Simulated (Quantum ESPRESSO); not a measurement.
# Monolayer Al2ZnS4: surface electronic structure, part 2 of 9

Wanted: the bands by layer, the work function or ionisation potential, and valence spectra of monolayer Al2ZnS4.

Quantum ESPRESSO 7.5; DFT, PBEsol, plane waves, ultrasoft GBRV pseudopotentials, scalar-relativistic (the session's first sound run).

So far. Step 2 (The crystal that the slab is cut from): The run ends at a pressure of -2.56 GPa, with forces up to 0.11 eV/Å.

### Step 3. Relaxing the atoms

System of this step: Al2ZnS4. The cell holds 7 atoms: 4 S, 1 Zn and 2 Al. Its edges and angles: a = 3.688 Å, b = 3.688 Å, c = 24.012 Å, α = 90.0°, β = 90.0°, γ = 120.0°. It derives from Al2ZnS4. How the cell was made: sheets cut from a layered crystal; 1 sheet. Regions: L1, 1 atom (1 S); L2, 1 atom (1 Zn); L3, 1 atom (1 S); mid, 1 atom (1 Al); rest, 3 atoms (2 S and 1 Al). Vacuum lies along c.

The cut or typed positions aren't at rest, and spectra shift with geometry, so the relaxation comes first. A dipole correction cancels the field between unlike faces. A dispersion term is on.

File relax.in:

```
&control
  calculation = 'relax'
  prefix = 'pes'
  outdir = './tmp'
  pseudo_dir = './pp'
  tprnfor = .true.
  nstep = 45
  forc_conv_thr = 0.00117
  tefield = .true.
  dipfield = .true.
/
&system
  ibrav = 0
  nat = 7
  ntyp = 3
  ecutwfc = 40.0
  ecutrho = 200.0
  occupations = 'smearing'
  nbnd = 33
  smearing = 'fd'
  degauss = 0.00367
  vdw_corr = 'dft-d3'
  dftd3_version = 4
  edir = 3
  emaxpos = 0.98
  eopreg = 0.04
  eamp = 0.0
/
&electrons
  conv_thr = 7e-09
  mixing_beta = 0.3
  electron_maxstep = 120
  mixing_mode = 'local-TF'
/
&ions
/
ATOMIC_SPECIES
S 32.0600 s_pbesol_v1.4.uspp.F.UPF
Zn 65.3800 zn_pbesol_v1.uspp.F.UPF
Al 26.9815 al_pbesol_v1.uspp.F.UPF
CELL_PARAMETERS angstrom
 3.688017899 0.000000000 0.000000000
 -1.844008950 3.193917190 0.000000000
 0.000000000 0.000000000 24.011671572
ATOMIC_POSITIONS crystal
S 0.666666667 0.333333333 0.687651900
Zn 0.333333333 0.666666667 0.658532005
S 0.333333333 0.666666667 0.549233589
Al 0.666666667 0.333333333 0.502656362
S 0.000000000 0.000000000 0.443537246
Al 0.000000000 0.000000000 0.350380748
S 0.666666667 0.333333333 0.312348100
K_POINTS automatic
12 12 1 0 0 0
```

Started as:

```
$ OMP_NUM_THREADS=1 mpirun -n 8 pw.x -nk 8 -in relax.in > relax.out
```

Log:

```text
[banner, memory and clock lines left out]
Program PWSCF v.7.5 starts

          URL

     Presently no symmetry can be used with electric field

     G-vector sticks info

     bravais-lattice index     =            0
     lattice parameter (alat)  =       6.9693  a.u.
     unit-cell volume          =    1908.6912 (a.u.)^3
     number of atoms/cell      =            7
     number of atomic types    =            3
     number of electrons       =        50.00
     number of Kohn-Sham states=           33
     kinetic-energy cutoff     =      40.0000  Ry
     charge density cutoff     =     200.0000  Ry
     scf convergence threshold =      7.0E-09
     mixing beta               =       0.3000
     number of iterations used =            8  local-TF  mixing
     energy convergence thresh.=      1.0E-04
     force convergence thresh. =      1.2E-03
     Exchange-correlation= SLA  PW   PSX  PSC
                           (   1   4  10   8   0   0   0)
     nstep                     =           45

     celldm(1)=   6.969344  celldm(2)=   0.000000  celldm(3)=   0.000000
     celldm(4)=   0.000000  celldm(5)=   0.000000  celldm(6)=   0.000000

     crystal axes: (cart. coord. in units of alat)
               a(1) = (   1.000000   0.000000   0.000000 )
               a(2) = (  -0.500000   0.866025   0.000000 )
               a(3) = (   0.000000   0.000000   6.510725 )

     reciprocal axes: (cart. coord. in units 2 pi/alat)
               b(1) = (  1.000000  0.577350 -0.000000 )
               b(2) = (  0.000000  1.154701  0.000000 )
               b(3) = (  0.000000 -0.000000  0.153593 )

     PseudoPot. # 1 for S  read from file:
     ./pp/s_pbesol_v1.4.uspp.F.UPF
     Pseudo is Ultrasoft + core correction, Zval =  6.0
     Generated by new atomic code, or converted to UPF format
     Using radial grid of  907 points,  6 beta functions with:
                l(1) =   0
                l(2) =   0
                l(3) =   1
                l(4) =   1
                l(5) =   2
                l(6) =   2
     Q(r) pseudized with  8 coefficients,  rinner =    1.300   1.300   1.300
                                                       1.300   1.300

     PseudoPot. # 2 for Zn read from file:
     ./pp/zn_pbesol_v1.uspp.F.UPF
     Pseudo is Ultrasoft, Zval = 20.0
     Generated by new atomic code, or converted to UPF format
     Using radial grid of  943 points,  6 beta functions with:
                l(1) =   0
                l(2) =   0
                l(3) =   1
                l(4) =   1
                l(5) =   2
                l(6) =   2
     Q(r) pseudized with  8 coefficients,  rinner =    1.100   1.100   1.100
                                                       1.100   1.100

     PseudoPot. # 3 for Al read from file:
     ./pp/al_pbesol_v1.uspp.F.UPF
     Pseudo is Ultrasoft + core correction, Zval =  3.0
     Generated by new atomic code, or converted to UPF format
     Using radial grid of  893 points,  3 beta functions with:
                l(1) =   0
                l(2) =   1
                l(3) =   2
     Q(r) pseudized with  8 coefficients,  rinner =    0.900   0.900   0.900
                                                       0.900   0.900

     atomic species   valence    mass     pseudopotential
     S                 6.00    32.06000     S ( 1.00)
     Zn               20.00    65.38000     Zn( 1.00)
     Al                3.00    26.98150     Al( 1.00)

     No symmetry found

   Cartesian axes

     site n.     atom                  positions (alat units)
         1        S      tau(   1) = (   0.5000000   0.2886751   4.4771126  )
         2        Zn     tau(   2) = (  -0.0000000   0.5773503   4.2875210  )
         3        S      tau(   3) = (  -0.0000000   0.5773503   3.5759090  )
         4        Al     tau(   4) = (   0.5000000   0.2886751   3.2726575  )
         5        S      tau(   5) = (   0.0000000   0.0000000   2.8877492  )
         6        Al     tau(   6) = (   0.0000000   0.0000000   2.2812328  )
         7        S      tau(   7) = (   0.5000000   0.2886751   2.0336127  )

     DFT-D3 Dispersion Correction (3-body terms):
       Reference C6 values for interpolation:

         atom   Coordination number   C6
         Al         0.000          1081.08
         Al         0.965           875.51
         Al         1.931           513.50
         Al         2.915           307.19
         S          0.000           268.01
         S          0.995           261.99
         S          1.990           251.62
         Zn         0.000           681.04
         Zn         1.942           306.91

       Values used:

         atom   Coordination number  R0_AB[au]  C6      C8
         S          3.084            3.128    251.62  12327.26
         Zn         3.962            3.053    306.91  23930.67
         S          3.938            3.128    251.62  12327.25
         Al         5.884            3.789    307.19  29441.29
         S          3.939            3.128    251.62  12327.25
         Al         4.312            3.789    307.19  29441.30
         S          3.080            3.128    251.62  12327.26

         Molecular C6 ( Ry / a.u.^6 ) =     13391.37

     number of k points=    74  Fermi-Dirac smearing, width (Ry)=  0.0037
                       cart. coord. in units 2pi/alat
        k(    1) = (   0.0000000   0.0000000   0.0000000), wk =   0.0138889
        k(    2) = (   0.0000000   0.0962250   0.0000000), wk =   0.0277778
        k(    3) = (   0.0000000   0.1924501   0.0000000), wk =   0.0277778
        k(    4) = (   0.0000000   0.2886751   0.0000000), wk =   0.0277778
        k(    5) = (   0.0000000   0.3849002   0.0000000), wk =   0.0277778
        k(    6) = (   0.0000000   0.4811252   0.0000000), wk =   0.0277778
        k(    7) = (   0.0000000  -0.5773503   0.0000000), wk =   0.0138889
        k(    8) = (   0.0833333   0.0481125   0.0000000), wk =   0.0277778
        k(    9) = (   0.0833333   0.1443376   0.0000000), wk =   0.0277778
        k(   10) = (   0.0833333   0.2405626   0.0000000), wk =   0.0277778
        k(   11) = (   0.0833333   0.3367877   0.0000000), wk =   0.0277778
        k(   12) = (   0.0833333   0.4330127   0.0000000), wk =   0.0277778
        k(   13) = (   0.0833333   0.5292377   0.0000000), wk =   0.0277778
        k(   14) = (   0.0833333  -0.5292377   0.0000000), wk =   0.0277778
        k(   15) = (   0.0833333  -0.4330127   0.0000000), wk =   0.0277778
        k(   16) = (   0.0833333  -0.3367877   0.0000000), wk =   0.0277778
[...]
k =-0.5000 0.0962 0.0000 (  8183 PWs)   bands (ev):

[...]
k =-0.5000 0.1925 0.0000 (  8164 PWs)   bands (ev):

[...]
k =-0.5000-0.8660 0.0000 (  8180 PWs)   bands (ev):

[...]
the Fermi energy is     0.7950 ev

!    total energy              =    -571.16295296 Ry
     estimated scf accuracy    <          3.9E-09 Ry
     smearing contrib. (-TS)   =      -0.00057903 Ry
     internal energy E=F+TS    =    -571.16237394 Ry

     The total energy is F=E-TS. E is the sum of the following terms:
     one-electron contribution =   -2276.85957655 Ry
     hartree contribution      =    1145.05066594 Ry
     xc contribution           =     -83.69268122 Ry
     ewald contribution        =     644.43791466 Ry
     DFT-D3 Dispersion         =      -0.09981925 Ry
     electric field correction =       0.00112249 Ry

     convergence has been achieved in  13 iterations

     negative rho (up, down):  3.943E-04 0.000E+00

     Forces acting on atoms (cartesian axes, Ry/au):

     atom    1 type  1   force =     0.00000011    0.00000031   -0.01164563
     atom    2 type  2   force =     0.00000010   -0.00000042    0.00521798
     atom    3 type  1   force =    -0.00000004    0.00000003   -0.00582047
     atom    4 type  3   force =    -0.00000004    0.00000002    0.00213430
     atom    5 type  1   force =    -0.00000004    0.00000002   -0.00346560
     atom    6 type  3   force =    -0.00000004    0.00000001    0.01181025
     atom    7 type  1   force =    -0.00000004    0.00000003    0.00176918

     Total force =     0.018865     Total SCF correction =     0.000175
     Energy error            =      5.9E-04 Ry
     Gradient error          =      1.2E-02 Ry/Bohr

     number of scf cycles    =   2
     number of bfgs steps    =   1

     energy             old  =    -571.1623662257 Ry
     energy             new  =    -571.1629529650 Ry

     CASE: energy            _new < energy            _old

     new trust radius        =       0.0211441813 bohr
     new conv_thr            =       0.0000000004 Ry

ATOMIC_POSITIONS (crystal)
S                0.6666666887        0.3333333515        0.6869470394
Zn               0.3333335700        0.6666668424        0.6588506226
S                0.3333332766        0.6666666245        0.5488771663
Al               0.6666666179        0.3333332965        0.5028108823
S               -0.0000000485       -0.0000000343        0.4431786435
Al              -0.0000000511       -0.0000000394        0.3512703510
S                0.6666666135        0.3333332918        0.3124052450

     XML data file
     NEW-OLD atomic charge density approx. for the potential

     negative rho (up, down):  3.925E-04 0.000E+00

     Adding external electric field

     Computed dipole along edir(3) :
        Dipole               -0.4128 Ry au,         -1.0494 Debye
        Dipole field         -0.0027 Ry au,

        Potential amp.        0.2368 Ry
        Total length         43.5605 bohr

     per-process dynamical memory:   143.2 Mb

     Self-consistent Calculation

     iteration #  1     ecut=    40.00 Ry     beta= 0.30
     Davidson diagonalization with overlap
     ethr =  1.00E-06,  avg # of iterations =  5.0

     negative rho (up, down):  3.937E-04 0.000E+00

     Adding external electric field

     Computed dipole along edir(3) :
        Dipole               -0.4125 Ry au,         -1.0485 Debye
        Dipole field         -0.0027 Ry au,

        Potential amp.        0.2366 Ry
        Total length         43.5605 bohr

     total energy              =    -571.16345364 Ry
     estimated scf accuracy    <       0.00017927 Ry

     iteration #  2     ecut=    40.00 Ry     beta= 0.30
     Davidson diagonalization with overlap
     ethr =  3.59E-07,  avg # of iterations =  1.1

     negative rho (up, down):  4.006E-04 0.000E+00

     Adding external electric field

     Computed dipole along edir(3) :
        Dipole               -0.4102 Ry au,         -1.0427 Debye
        Dipole field         -0.0027 Ry au,

        Potential amp.        0.2353 Ry
        Total length         43.5605 bohr

     total energy              =    -571.16343711 Ry
     estimated scf accuracy    <       0.00012928 Ry

     iteration #  3     ecut=    40.00 Ry     beta= 0.30
     Davidson diagonalization with overlap
     ethr =  2.59E-07,  avg # of iterations =  2.0

     negative rho (up, down):  3.985E-04 0.000E+00

     Adding external electric field

     Computed dipole along edir(3) :
        Dipole               -0.4098 Ry au,         -1.0416 Debye
        Dipole field         -0.0027 Ry au,

        Potential amp.        0.2351 Ry
        Total length         43.5605 bohr

     total energy              =    -571.16344864 Ry
     estimated scf accuracy    <       0.00000970 Ry

     iteration #  4     ecut=    40.00 Ry     beta= 0.30
     Davidson diagonalization with overlap
     ethr =  1.94E-08,  avg # of iterations =  2.3

     negative rho (up, down):  3.987E-04 0.000E+00

     Adding external electric field

     Computed dipole along edir(3) :
        Dipole               -0.4084 Ry au,         -1.0379 Debye
        Dipole field         -0.0027 Ry au,

        Potential amp.        0.2342 Ry
        Total length         43.5605 bohr

     total energy              =    -571.16344785 Ry
     estimated scf accuracy    <       0.00000534 Ry

     iteration #  5     ecut=    40.00 Ry     beta= 0.30
     Davidson diagonalization with overlap
     ethr =  1.07E-08,  avg # of iterations =  2.0

     n
[... cut ...]
2   3.8916   4.2057   4.5702   4.8658
[...]
k = 0.3333-0.3849 0.0000 (  8183 PWs)   bands (ev):

[...]
k = 0.3333-0.2887 0.0000 (  8174 PWs)   bands (ev):

[...]
k = 0.3333-0.1925 0.0000 (  8150 PWs)   bands (ev):

[...]
k = 0.3333-0.0962 0.0000 (  8145 PWs)   bands (ev):

[...]
k = 0.4167 0.2406 0.0000 (  8176 PWs)   bands (ev):

[...]
k = 0.4167 0.3368 0.0000 (  8164 PWs)   bands (ev):

[...]
k = 0.4167 0.4330 0.0000 (  8175 PWs)   bands (ev):

[...]
k = 0.4167 0.5292 0.0000 (  8177 PWs)   bands (ev):

[...]
k = 0.4167 0.6255 0.0000 (  8177 PWs)   bands (ev):

[...]
k = 0.4167 0.7217 0.0000 (  8175 PWs)   bands (ev):

[...]
k = 0.4167-0.3368 0.0000 (  8164 PWs)   bands (ev):

[...]
k = 0.4167-0.2406 0.0000 (  8176 PWs)   bands (ev):

[...]
5.6999

          k = 0.4167-0.1443 0.0000 (  8174 PWs)   bands (ev):

[...]
5.8875

          k = 0.4167-0.0481 0.0000 (  8185 PWs)   bands (ev):

[...]
5.7839

          k = 0.4167 0.0481 0.0000 (  8185 PWs)   bands (ev):

[...]
5.7839

          k = 0.4167 0.1443 0.0000 (  8174 PWs)   bands (ev):

[...]
5.8875

          k =-0.5000-0.2887 0.0000 (  8180 PWs)   bands (ev):

[...]
5.6277

          k =-0.5000-0.1925 0.0000 (  8164 PWs)   bands (ev):

  -123.8221 -78.1672 -78.1376 -78.1375 -14.0460 -13.3410 -12.5311 -10.8638
    -7.7757  -6.6986  -5.8396  -5.4925  -5.4401  -5.1675  -5.0845  -4.8941
    -4.7780  -4.2076  -4.0855  -3.7229  -3.3933  -2.1944  -1.9466  -0.7467
     0.1128   0.9237   2.0469   2.5235   4.2254   4.3819   4.9974   5.4225
     5.7810

          k =-0.5000-0.0962 0.0000 (  8183 PWs)   bands (ev):

  -123.8221 -78.1672 -78.1376 -78.1375 -14.0566 -13.3587 -12.5079 -10.8687
    -7.5520  -6.5272  -5.7821  -5.4708  -5.4360  -5.2680  -5.1950  -5.1233
    -4.9578  -4.4708  -3.9834  -3.6802  -3.2414  -2.5392  -1.8947  -1.2434
     0.1387   1.7244   2.7089   2.9916   3.9937   4.5841   5.4641   5.5965
     6.0971
```

The job ended after 43 min (8 MPI ranks of Arm Neoverse N1, shared host; 5.7 h of CPU time).

The steps of the relaxation:

```tsv
step	energy less that of the first step (eV)	largest force (eV/Å)
1	0.0000	0.4942
2	-0.0080	0.3037
3	-0.0147	0.2653
4	-0.0204	0.2074
5	-0.0245	0.2240
6	-0.0275	0.1470
7	-0.0291	0.1010
8	-0.0298	0.1097
9	-0.0305	0.1109
10	-0.0314	0.1207
11	-0.0326	0.1318
12	-0.0340	0.1198
13	-0.0354	0.1146
14	-0.0362	0.0886
15	-0.0369	0.0604
16	-0.0370	0.0338
17	-0.0370	0.0102
```

The atoms that moved most (Å):

```tsv
atom	dx	dy	dz	length
S1	0.000	0.000	-0.144	0.144
Al6	0.000	0.000	0.083	0.083
S7	0.000	0.000	0.075	0.075
Zn2	0.000	0.000	-0.059	0.059
S5	0.000	0.000	0.039	0.039
Al4	0.000	0.000	0.023	0.023
S3	0.000	0.000	-0.017	0.017
```

This step gave:

```yaml
free_energy: -7771.0969 eV
fermi_energy: 0.7603 eV
```

The relaxation ends 5.3 meV an atom lower, with a largest force of 0.010 eV/Å.

[end of part 2 of 9]

[Logs are printed without paths, hosts, clocks, repeated set-up lines and the standing remarks that a program may print on its own settings, such as how far it seeks lower states.]

[Hosts, paths, dates, database ids (printed as entryN), source tags and the programs' standing remarks are cut or masked in the printed files.]

[Maps of the electrostatic potential energy from the unnamed code leave out the sawtooth potential of an applied field or a dipole correction, so their vacuum need not be flat; work functions include it.]
